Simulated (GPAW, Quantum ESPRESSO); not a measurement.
The O K edge of atom 3 in RbHO (Cmc2_1), with 1 H at 0.98 Å, 3 Rb at 2.85 to 2.90 Å, 2 Rb at 3.04 Å and 2 Rb at 3.28 Å (8-fold, site symmetry m), was computed in 2 ways: full core hole (charged cell) and no core hole. Program and functional: Quantum ESPRESSO XSpectra, LDA, Lorentzian half width 0.3 eV up to 4 eV, rising linearly to 2.5 eV at 25 eV; cells of 6 and 12 atoms (the run without a hole in the smaller).

Each run is counted from its own lowest empty level or Fermi level and scaled to a mean of 1 over its first 20 eV. (XSpectra's own axis starts at xe0, in the gap; it has been shifted.)

```
E (eV)  run 1  run 2
  -2.0   0.04   0.03
  -1.5   0.05   0.04
  -1.0   0.06   0.04
  -0.5   0.08   0.05
   0.0   0.12   0.07
   0.5   0.22   0.12
   1.0   0.40   0.22
   1.5   0.70   0.34
   2.0   1.31   0.65
   2.5   2.26   1.12
   3.0   2.02   1.05
   3.5   1.79   1.22
   4.0   1.71   1.38
   4.5   1.64   1.44
   5.0   1.76   1.57
   5.5   1.81   1.68
   6.0   1.66   1.69
   6.5   1.45   1.66
   7.0   1.30   1.57
   7.5   1.20   1.52
   8.0   1.12   1.50
   8.5   1.03   1.44
   9.0   0.93   1.35
   9.5   0.83   1.26
  10.0   0.75   1.16
  10.5   0.71   1.07
  11.0   0.70   0.99
  11.5   0.69   0.92
  12.0   0.69   0.87
  12.5   0.70   0.84
  13.0   0.70   0.82
  13.5   0.70   0.81
  14.0   0.70   0.80
  14.5   0.71   0.80
  15.0   0.73   0.81
  15.5   0.74   0.81
  16.0   0.74   0.81
  16.5   0.74   0.79
  17.0   0.73   0.78
  17.5   0.73   0.77
  18.0   0.73   0.76
  18.5   0.74   0.75
  19.0   0.75   0.75
  19.5   0.76   0.75
  20.0   0.77   0.75
  20.5   0.78   0.76
  21.0   0.79   0.77
  21.5   0.80   0.77
  22.0   0.80   0.78
  22.5   0.79   0.78
  23.0   0.79   0.78
  23.5   0.78   0.77
  24.0   0.77   0.77
  24.5   0.76   0.77
  25.0   0.75   0.77
  25.5   0.75   0.77
  26.0   0.74   0.77
  26.5   0.74   0.77
  27.0   0.73   0.77
  27.5   0.72   0.77
  28.0   0.71   0.76
  28.5   0.70   0.76
  29.0   0.68   0.75
  29.5   0.67   0.74
  30.0   0.66   0.73
  30.5   0.64   0.72
  31.0   0.63   0.70
  31.5   0.62   0.69
  32.0   0.61   0.67
```

**Question.** Which run is which?

Run 1: full core hole (charged cell) (area from −2 to 6 eV 8.4, main maxima 2.6 eV (2.34), 5.4 eV (1.82) and 21.7 eV (0.80)). Run 2: no core hole (area from −2 to 6 eV 5.9, main maxima 2.6 eV (1.14) and 5.9 eV (1.69)). With each curve scaled to its own mean, the area from −2 to 6 eV with the hole is 8.4 against 5.9, and the centre of weight from −1 to 20 eV moves by -0.9 eV: the hole pulls the absorber's empty states down.

Wall times in the study that this comes from, which may hold more runs than are used here (LDA, RbHO, cutoff 50 Ry), on shared hosts:

| program | run | atoms | k-mesh | core hole | hardware | wall time |
| --- | --- | --- | --- | --- | --- | --- |
| Quantum ESPRESSO's pw.x | SCF | 6 | 7×7×6 | – | 4 MPI ranks of Arm Neoverse V2 | 44 s |
| Quantum ESPRESSO's xspectra.x | a stored spectrum broadened anew | 6 | 6×6×5 | – | 1 thread of Arm Neoverse V2 | 6.9 s |
| Quantum ESPRESSO's pw.x | SCF | 12 | 4×3×3 | FCH | 4 MPI ranks of Arm Neoverse V2 | 44 s |
| Quantum ESPRESSO's xspectra.x | a stored spectrum broadened anew | 12 | 4×4×4 | FCH | 1 thread of Arm Neoverse V2 | 3.4 s |

Each time is that of one step. Some steps read the files of earlier runs, which need not all be listed here.

[Banner, clock and machine lines of the logs are left out without a mark of their own.]

[Logs are printed without paths, hosts, clocks, repeated set-up lines and the standing remarks that a program may print on its own settings, such as how far it seeks lower states.]

[Hosts, paths, dates, database ids (printed as entryN), source tags and the programs' standing remarks are cut or masked in the printed files.]

[Lists of maxima count a maximum above −3 eV only where it reaches 4 % of the highest in the window and stands out from its surroundings by 2 % of it (1.5 % where it reaches 55 %); shoulders and weaker maxima are passed over, and of the rest the first, up to two pre-edge ones and the few strongest are named.]

[This study's Quantum ESPRESSO runs used version 7.5.]
